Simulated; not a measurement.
# Tc of TmGa3 (Pm-3m) from its phonons

Aim: the phonon-mediated transition temperature of TmGa3 (Pm-3m) at ambient pressure, over a range of μ*. The cell shown first is a relaxed one, from steps not shown here.

Method: DFT PBEsol, scalar-relativistic, plane waves, PAW, the trivalent lanthanide norm-conserving with 4f in the core.

## Step 1: The cell after earlier relaxation steps

It takes space group Pm-3m (No. 221, cubic). The conventional cell has a = 4.162 Å, b = 4.162 Å, c = 4.162 Å, α = 90.00°, β = 90.00°, γ = 90.00°. Nearest to Tm lie 12 Ga at 2.94 Å. Nearest to Ga lie 4 Tm at 2.94 Å and 8 Ga at 2.94 Å. Farther neighbours are not listed.

## Step 2: Coupling and resistivity: q 2×2×2, k 6×6×6, scattering 8×8×8

The run that gives the couplings also evaluates McMillan's and Allen and Dynes's formulas and, where asked, the Eliashberg equations, over a range of μ*.

The input, input.yaml:

```yaml
crystal:
  lattice:
    - [4.1619358433, 0.0, 0.0]
    - [0.0, 4.1619358433, 0.0]
    - [0.0, 0.0, 4.1619358433]
  atoms:
    - { symbol: Tm, position: [0.0, 0.0, 0.0] }
    - { symbol: Ga, position: [0.0, 0.5, 0.5] }
    - { symbol: Ga, position: [0.5, 0.0, 0.5] }
    - { symbol: Ga, position: [0.5, 0.5, 0.0] }
kpoints:
  mp_grid: { grid: [6, 6, 6] }
hamiltonian:
  xc: pbesol
  pseudopotentials:
    kind: paw
    paw: { Tm: "pseudopotentials/pbe/nc/lanthanide_3plus/Tm.nc.paw" }
scf:
  occupations: { method: methfessel_paxton, width: 0.2 }
output:
  eigenvalues: true
phonons:
  method: dfpt
  qmesh: [2, 2, 2]
  temperatures: { t_max: 1000, t_step: 50 }
  qpath:
    path:
      - [[0.0, 0.0, 0.0], [0.0, 0.5, 0.0], [0.5, 0.5, 0.0], [0.0, 0.0, 0.0], [0.5, 0.5, 0.5], [0.0, 0.5, 0.0]]
      - [[0.5, 0.5, 0.5], [0.5, 0.5, 0.0]]
    npoints: 10
  electrical_resistivity:
    mesh: [8, 8, 8]
    temperatures: [20.0, 50.0, 77.0, 100.0, 150.0, 200.0, 300.0, 400.0, 600.0, 800.0]
  superconductivity: { mesh: [8, 8, 8] }
```

Launch:

```sh
dft run input.yaml --threads 4 --pin off --max-ram 10240MiB --backend cpu --events-out ev --progress --plain --runs-dir out
```

Numbers of over 12 decimals in the logs are rounded to 6 here.

What it wrote:

```text
Warning: <dir> the record states the generating functional pbe (its physics header spells it `PBE`), which answers neither for hamiltonian.xc's functional nor for the pbesol family's — results may be inconsistent (PPs are generated against a specific XC)
Tm: read from a norm-conserving record beside PAW files; such a site has no one-centre terms, and under a hybrid no exact exchange with its core (scaled_semilocal), whatever hamiltonian.pseudopotentials.frozen_core_exchange says
Engine: dft, aarch64-unknown-linux-gnu
Pseudopotentials: kind: paw
Pseudopotential: Tm, nc, valence charge 11, recommended cutoff 680.284656 eV (normal), <dir>
Pseudopotential: Ga, paw, valence charge 13, recommended cutoff 420 eV (normal), Ga.paw
Functional definition: PBEsol
  exchange = pbesol_x
  correlation = pbesol_c
Crystal: 4 atoms, lattice volume = 72.092 Å³
Basis set: ecut = 680.284656 eV, 2945 PW (Γ), exchange–correlation on 72×72×72 points (8 copies of the dense FFT grid, shifted against one another)
Bands: 30, of which v1, the nominal top of the filled ones, is band 25 counted from 1 (24 counted from 0)
Symmetry: 48 space group operations
k-points: 20 of 216
Non-local potential: Tm, projectors of the file, l = 0: 2, l = 1: 2, l = 2: 2, l = 3: 1
Non-local potential: Ga, projectors of the file, l = 0: 2, l = 1: 2, l = 2: 3, l = 3: 1
PAW form: soft (Blöchl's): semilocal exchange-correlation on the pseudo side does not see the compensation charge
PAW frozen core: Ga, regenerated for the run's functional, and the local potential with it (the file was generated under x = pbe(κ = 0.804, μ = 0.219515), c = pbe(β = 0.066725))
PAW one-centre angular grid: Ga, 590 points (default); XC on 64 Gauss nodes
Initial density: superposition of atomic densities (chi_scale 0.1, normalization cell, long waves kept (reshape's long-wave potential 0.00 eV rms))
Initial wavefunctions: pseudopotential atomic-orbital guess
Functional: x = pbesol(κ = 0.804, μ = 0.123457), c = pbesol(β = 0.046)
SCF iter   1: F=—  HF=-12477.758770 eV  |F-HF|=—  |Δ(HF+E_count)|=         —  Δρ=4.41e-2  dr2=2.69e0  ethr=3.10e-3  ⟨swp⟩=5.3  Hψ=2370  notcnv=0
preconditioner: auto → Resta (q_TF=auto, 2.567 Å⁻¹)  ε∞=5.2  [insulator: Δε(μ)=0.304 eV  Ē_g=14.766 eV  σ=0.200 eV  W_gap=0.90  n_scr=18 (ndim 8)  ℏωp=30.3 eV  f_vac=0.000  D(μ)=0.61/eV (n_scr^D=0)  ε∞_Penn≈5.2]
SCF iter   2: F=—  HF=-12477.004990 eV  |F-HF|=—  |Δ(HF+E_count)|=   7.54e-1  S|Δr|=    0.00e0  Δρ=1.97e-2  dr2=3.99e-1  ethr=3.10e-3  ⟨swp⟩=3.0  Hψ=1341  notcnv=0  defer=9
SCF iter   3: F=—  HF=-12476.868343 eV  |F-HF|=—  |Δ(HF+E_count)|=   1.37e-1  S|Δr|=    0.00e0  Δρ=9.45e-3  dr2=9.52e-2  ethr=7.98e-4  ⟨swp⟩=2.0  Hψ=1069  notcnv=0  defer=9
SCF iter   4: F=—  HF=-12476.838718 eV  |F-HF|=—  |Δ(HF+E_count)|=   2.96e-2  S|Δr|=    0.00e0  Δρ=2.80e-3  dr2=4.37e-3  ethr=1.90e-4  ⟨swp⟩=2.0  Hψ=1123  notcnv=0  defer=9
SCF iter   5: F=—  HF=-12476.840088 eV  |F-HF|=—  |Δ(HF+E_count)|=   1.37e-3  S|Δr|=    0.00e0  Δρ=7.55e-4  dr2=2.51e-4  ethr=8.74e-6  ⟨swp⟩=2.0  Hψ=1080  notcnv=0  defer=8
SCF iter   6: F=—  HF=-12476.839991 eV  |F-HF|=—  |Δ(HF+E_count)|=   9.67e-5  S|Δr|=    0.00e0  Δρ=1.48e-4  dr2=7.18e-6  ethr=5.02e-7  ⟨swp⟩=2.0  Hψ=1041  notcnv=0  defer=8
SCF iter   7: F=—  HF=-12476.839997 eV  |F-HF|=—  |Δ(HF+E_count)|=   6.33e-6  S|Δr|=    0.00e0  Δρ=3.00e-5  dr2=7.62e-7  ethr=1.44e-8  ⟨swp⟩=2.0  Hψ=1062  notcnv=0  defer=8
SCF iter   8: F=—  HF=-12476.839995 eV  |F-HF|=—  |Δ(HF+E_count)|=   1.84e-6  S|Δr|=    0.00e0  Δρ=9.90e-6  dr2=5.92e-8  ethr=1.52e-9  ⟨swp⟩=2.0  Hψ=1019  notcnv=0  defer=7
SCF iter   9: F=—  HF=-12476.839995 eV  |F-HF|=—  |Δ(HF+E_count)|=   2.20e-8  S|Δr|=    0.00e0  Δρ=7.14e-7  dr2=4.50e-10  ethr=1.18e-10  ⟨swp⟩=2.0  Hψ=1015  notcnv=0  defer=7
SCF iter  10: F=-12476.839995 eV  HF=-12476.839995 eV  |F-HF|=3.64e-12  |Δ(HF+E_count)|=  9.28e-11  S|Δr|=    0.00e0  Δρ=8.47e-8  dr2=4.63e-12  ethr=1.00e-12  ⟨swp⟩=7.8  Hψ=4032  notcnv=0
the search or the solves at the SCF's close seem to have found levels that the self-consistency loop had missed (the run counts 2). By its estimate they hold under 1e-12 electrons; where the run keeps them, the occupations were computed again with them
SCF 1 converged in 10 iterations: F = -12476.839995 eV  dr2 = 4.63e-12
  greatest PAW one-centre occupation: 0.994 electrons in one spin orbital (limit 2), on the Ga atom at site 3 (counted from 0), in its partial waves of l = 2
Initial density: read from a saved state, or passed on in memory by an earlier SCF of this step, an earlier step, the calling program or the single point that the run made first
[...]
preconditioner: auto → Kerker (q_TF=auto, 2.567 Å⁻¹)  [metal: Δε(μ)=0.126 eV  Ē_g=16.099 eV  σ=0.200 eV  W_gap=0.48  n_scr=18 (ndim 8)  ℏωp=30.3 eV  f_vac=0.000  D(μ)=1.05/eV (n_scr^D=6)]
[...]
SCF 2 converged in 2 iterations: F = -12476.839995 eV  dr2 = 4.09e-12
phonons: the bands overlap, so this run is a metal and interpolates without the dipole-dipole term. If the crystal is really an insulator or semiconductor, its LO-TO splitting is missing
NSCF: frozen V_eff on 20 k-points
NSCF: frozen V_eff on 64 k-points
DFPT response loops at q = (0, 0, 0) (fractional): preconditioner auto → Kerker (q_TF=auto, 2.567 Å⁻¹) (partly filled bands, converged f_vac=0.000); β = 1.00, the filter's whole step (`scf.mixing.beta` (0.50) is not read by the response loops under this deck's `scf.mixing.preconditioner`; to damp them name `kerker` or `kerker_dos`, under which they read `scf.mixing.beta`, and type it under 1.00, their step now; both keys bind the ground state too); Broyden in place of MSR1
NSCF: frozen V_eff on 128 k-points
DFPT response loops at q = (0, 0, -0.5) (fractional): mixed as the last ones told, above
NSCF: frozen V_eff on 128 k-points
DFPT response loops at q = (0, -0.5, -0.5) (fractional): mixed as the last ones told, above
NSCF: frozen V_eff on 128 k-points
DFPT response loops at q = (-0.5, -0.5, -0.5) (fractional): mixed as the last ones told, above
SCF iter   1: F=—  HF=-12477.758770 eV  |F-HF|=—  |Δ(HF+E_count)|=         —  Δρ=4.41e-2  dr2=2.69e0  ethr=3.10e-3  ⟨swp⟩=5.3  Hψ=2370  notcnv=0
SCF iter   2: F=—  HF=-12477.004990 eV  |F-HF|=—  |Δ(HF+E_count)|=   7.54e-1  S|Δr|=    0.00e0  Δρ=1.97e-2  dr2=3.99e-1  ethr=3.10e-3  ⟨swp⟩=3.0  Hψ=1341  notcnv=0  defer=9
SCF iter   3: F=—  HF=-12476.868343 eV  |F-HF|=—  |Δ(HF+E_count)|=   1.37e-1  S|Δr|=    0.00e0  Δρ=9.45e-3  dr2=9.52e-2  ethr=7.98e-4  ⟨swp⟩=2.0  Hψ=1069  notcnv=0  defer=9
[...]
150.00      5.3657e0              no      5.3657e0      5.3657e0      5.3657e0        5.4857e0          5.3463e0
    200.00      7.5140e0              no      7.5140e0      7.5140e0      7.5140e0        7.6458e0          7.5060e0
    300.00      1.1687e1              no      1.1687e1      1.1687e1      1.1687e1        1.1882e1          1.1696e1
    400.00      1.5806e1              no      1.5806e1      1.5806e1      1.5806e1        1.6105e1          1.5829e1
    600.00      2.4028e1              no      2.4028e1      2.4028e1      2.4028e1        2.4674e1          2.4076e1
    800.00      3.2250e1              no      3.2250e1      3.2250e1      3.2250e1        3.3381e1          3.2316e1
  mean free path at 20 K (of a tensor a third of its trace): 3408 nm by what each carries, 2677 by the Fermi surface alone
  Hall coefficient in a weak field at 20 K (a third of the trace): -2.654e-10 m³/C (how far it moves between the two finest meshes is not known); by each state's relaxation time: -2.594e-10 m³/C; by a constant relaxation time: -2.272e-10 m³/C
  mean free path at 50 K (of a tensor a third of its trace): 155 nm by what each carries, 130 by the Fermi surface alone
  Hall coefficient in a weak field at 50 K (a third of the trace): -2.460e-10 m³/C (how far it moves between the two finest meshes is not known); by each state's relaxation time: -2.365e-10 m³/C; by a constant relaxation time: -2.276e-10 m³/C
  mean free path at 77 K (of a tensor a third of its trace): 59.9 nm by what each carries, 53.0 by the Fermi surface alone
  Hall coefficient in a weak field at 77 K (a third of the trace): -2.297e-10 m³/C (how far it moves between the two finest meshes is not known); by each state's relaxation time: -2.258e-10 m³/C; by a constant relaxation time: -2.277e-10 m³/C
  mean free path at 100 K (of a tensor a third of its trace): 38.4 nm by what each carries, 34.8 by the Fermi surface alone
  Hall coefficient in a weak field at 100 K (a third of the trace): -2.236e-10 m³/C (how far it moves between the two finest meshes is not known); by each state's relaxation time: -2.210e-10 m³/C; by a constant relaxation time: -2.276e-10 m³/C
  mean free path at 150 K (of a tensor a third of its trace): 21.9 nm by what each carries, 20.2 by the Fermi surface alone
  Hall coefficient in a weak field at 150 K (a third of the trace): -2.185e-10 m³/C (how far it moves between the two finest meshes is not known); by each state's relaxation time: -2.166e-10 m³/C; by a constant relaxation time: -2.274e-10 m³/C
  mean free path at 200 K (of a tensor a third of its trace): 15.6 nm by what each carries, 14.4 by the Fermi surface alone
  Hall coefficient in a weak field at 200 K (a third of the trace): -2.162e-10 m³/C (how far it moves between the two finest meshes is not known); by each state's relaxation time: -2.145e-10 m³/C; by a constant relaxation time: -2.271e-10 m³/C
  mean free path at 300 K (of a tensor a third of its trace): 10.0 nm by what each carries, 9.27 by the Fermi surface alone
  Hall coefficient in a weak field at 300 K (a third of the trace): -2.123e-10 m³/C (how far it moves between the two finest meshes is not known); by each state's relaxation time: -2.108e-10 m³/C; by a constant relaxation time: -2.267e-10 m³/C
  mean free path at 400 K (of a tensor a third of its trace): 7.40 nm by what each carries, 6.86 by the Fermi surface alone
  Hall coefficient in a weak field at 400 K (a third of the trace): -2.085e-10 m³/C (how far it moves between the two finest meshes is not known); by each state's relaxation time: -2.073e-10 m³/C; by a constant relaxation time: -2.269e-10 m³/C
  mean free path at 600 K (of a tensor a third of its trace): 4.90 nm by what each carries, 4.51 by the Fermi surface alone
  Hall coefficient in a weak field at 600 K (a third of the trace): -2.033e-10 m³/C (how far it moves between the two finest meshes is not known); by each state's relaxation time: -2.028e-10 m³/C; by a constant relaxation time: -2.297e-10 m³/C
  mean free path at 800 K (of a tensor a third of its trace): 3.69 nm by what each carries, 3.36 by the Fermi surface alone
  Hall coefficient in a weak field at 800 K (a third of the trace): -2.030e-10 m³/C (how far it moves between the two finest meshes is not known); by each state's relaxation time: -2.030e-10 m³/C; by a constant relaxation time: -2.351e-10 m³/C
  the resistivity times a path that all electrons share, by the Fermi surface of the deck's mesh alone (a third of the trace): 1.084e-15 Ω·m²
  not converged in the mesh (λ; λ_tr; the resistivity at 50 K by 34.08 %; the resistivity at 77 K by 37.68 %; the resistivity at 100 K by 38.38 %; the resistivity at 150 K by 38.88 %; the resistivity at 200 K by 39.24 %; the resistivity at 300 K by 39.97 %; the resistivity at 400 K by 40.68 %; the resistivity at 600 K by 41.90 %; the resistivity at 800 K by 43.14 %): between neighbouring meshes, the two finest first, [...]
  vibrations of 8 cells: unjudged by the run; compare a larger repeat
  the changes of the potential over all sites missed a rigid shift's by 0.00 % (the site terms' by 0.09 %)
  at the force constants' own smearing the fine mesh and the k-points of their solves give squared frequencies that differ by 43.7 % of the larger at the most, at (-0.5, -0.5, -0.5)
--- Superconductivity: potentials and phonons of a 2×2×2 supercell ---
           mesh         λ    ħω_log (meV)  μ* declared at (meV)
          8×8×8    0.4658          13.001               14.939
          4×4×4    0.3414          12.505               14.518
  λ by the species' shares of the modes' patterns: Tm 0.1244, Ga 0.3414
  with the Fermi level up to 24.6 meV (the hardest mode) off, states and modes as they are: density of states 0.6644 to 0.6881 /eV of one spin and cell, λ 0.4604 to 0.4724
  transition temperature on the deck's mesh (K), isotropic and anisotropic, restricted to the Fermi surface (FSR) and over the full bandwidth (FBW), and the last with the density of states resolved in a narrower window:
        μ*   McMillan   Allen–Dynes      iso. FSR      iso. FBW    aniso. FSR    aniso. FBW  narrow window
      0.08      1.880         1.920         1.771         1.771         1.814         1.813          1.814
      0.10      1.363         1.390         1.247         1.246         1.286         1.286          1.286
      0.12      0.937         0.954         0.833         0.833         0.868         0.868          0.868
      0.13      0.758         0.771         0.665         0.665         0.698         0.698          0.698
      0.14      0.602         0.612         0.521         0.522         0.552         0.552          0.552
      0.16      0.354         0.360         0.301         0.302         0.325         0.326          0.325
      0.20      0.083         0.084    none_found    none_found    none_found    none_found     none_found
  none_found: no transition down to 0.1 K
  isotope coefficients −∂ln Tc/∂ln M under μ* = 0.13, the force constants as they are, of the isotropic transitions restricted to the Fermi surface and over the full bandwidth: Tm 0.084 and 0.084, Ga 0.218 and 0.218
  gaps at the Fermi level over the full bandwidth under μ* = 0.1, 0.321 K: 0.140 to 0.229 meV
  gaps at the Fermi level over the full bandwidth under μ* = 0.13, 0.175 K: 0.071 to 0.126 meV
  gaps at the Fermi level over the full bandwidth under μ* = 0.16, 0.081 K: 0.030 to 0.060 meV
  not converged in the mesh (λ, the transition temperature): between neighbouring meshes, the two finest first, λ moves by 26.72 % and the anisotropic transition temperature over the full bandwidth at μ* = 0.13 by (not known); converged means that the two finest part by at most 2.00 % and 5.00 %
  vibrations of 8 cells: unjudged by the run; compare a larger repeat
  the changes of the potential over all sites missed a rigid shift's by 0.00 % (the site terms' by 0.09 %)
  at the force constants' own smearing the fine mesh and the k-points of their solves give squared frequencies that differ by 43.7 % of the larger at the most, at (-0.5, -0.5, -0.5)
[key lines of the parts left out:]
SCF converged after 10 iterations
Free energy (F): -12476.839995 eV
Fermi energy:    12.118205 eV
```

Elapsed: 5 min, on 4 threads of Arm Neoverse V1, shared host; peak memory 2.9 GiB; 19 min of CPU time.

The files freeze the 4f shell of Tm into the core, so its moment is left out.

This step gave:

```yaml
volume_per_atom: 18.02 Å³
metallic_on_mesh: yes
gap_on_the_k_mesh: 0 eV
zero_point_energy: 0.09547 eV/cell
share_of_imaginary_modes_in_the_plain_interpolation_between_solved_wavevectors: 0
highest_frequency_solved_or_plainly_interpolated: 193.6 cm⁻¹
debye_temperature_second_moment: 250 K
resistivity_at_300_k: 11.69 μΩ cm
coupling_constant_lambda: 0.4658
density_of_states_at_the_fermi_level: 0.6753 states/eV a spin and cell
log_mean_phonon_energy_omega_log: 13 meV
transport_coupling_constant_lambda_tr: 0.4748, 0.4748, 0.4748 (xx, yy, zz)
drude_plasma_energy: 6.876, 6.876, 6.876 eV (xx, yy, zz)
resistivity_times_mean_free_path: 10.84, 10.84, 10.84 × 10⁻¹⁶ Ω m² (xx, yy, zz)
second_moment_phonon_energy_omega: 14.94 meV
```

An empty cell: under 1 mK by a formula, or no transition down to the floor of the Eliashberg search. Transition temperatures:

```
  μ*  McMillan Tc (K)  Allen–Dynes Tc (K)  isotropic Fermi-surface Tc (K)  isotropic full bandwidth Tc (K)  anisotropic Fermi-surface Tc (K)  anisotropic full bandwidth Tc (K)  anisotropic narrow window Tc (K)
0.08             1.88                1.92                            1.77                             1.77                              1.81                               1.81                              1.81
 0.1             1.36                1.39                            1.25                             1.25                              1.29                               1.29                              1.29
0.12            0.937               0.954                           0.833                            0.833                             0.868                              0.868                             0.868
0.13            0.758               0.771                           0.665                            0.665                             0.698                              0.698                             0.698
0.14            0.602               0.612                           0.521                            0.522                             0.552                              0.552                             0.552
0.16            0.354                0.36                           0.301                            0.302                             0.325                              0.326                             0.325
 0.2           0.0827              0.0838                               -                                -                                 -                                  -                                 -
```

(Continued in part 2 of 2.)

[Logs are printed without paths, hosts, clocks, repeated set-up lines and the standing remarks that a program may print on its own settings, such as how far it seeks lower states.]

[Hosts, paths, dates, database ids (printed as entryN), source tags and the programs' standing remarks are cut or masked in the printed files.]
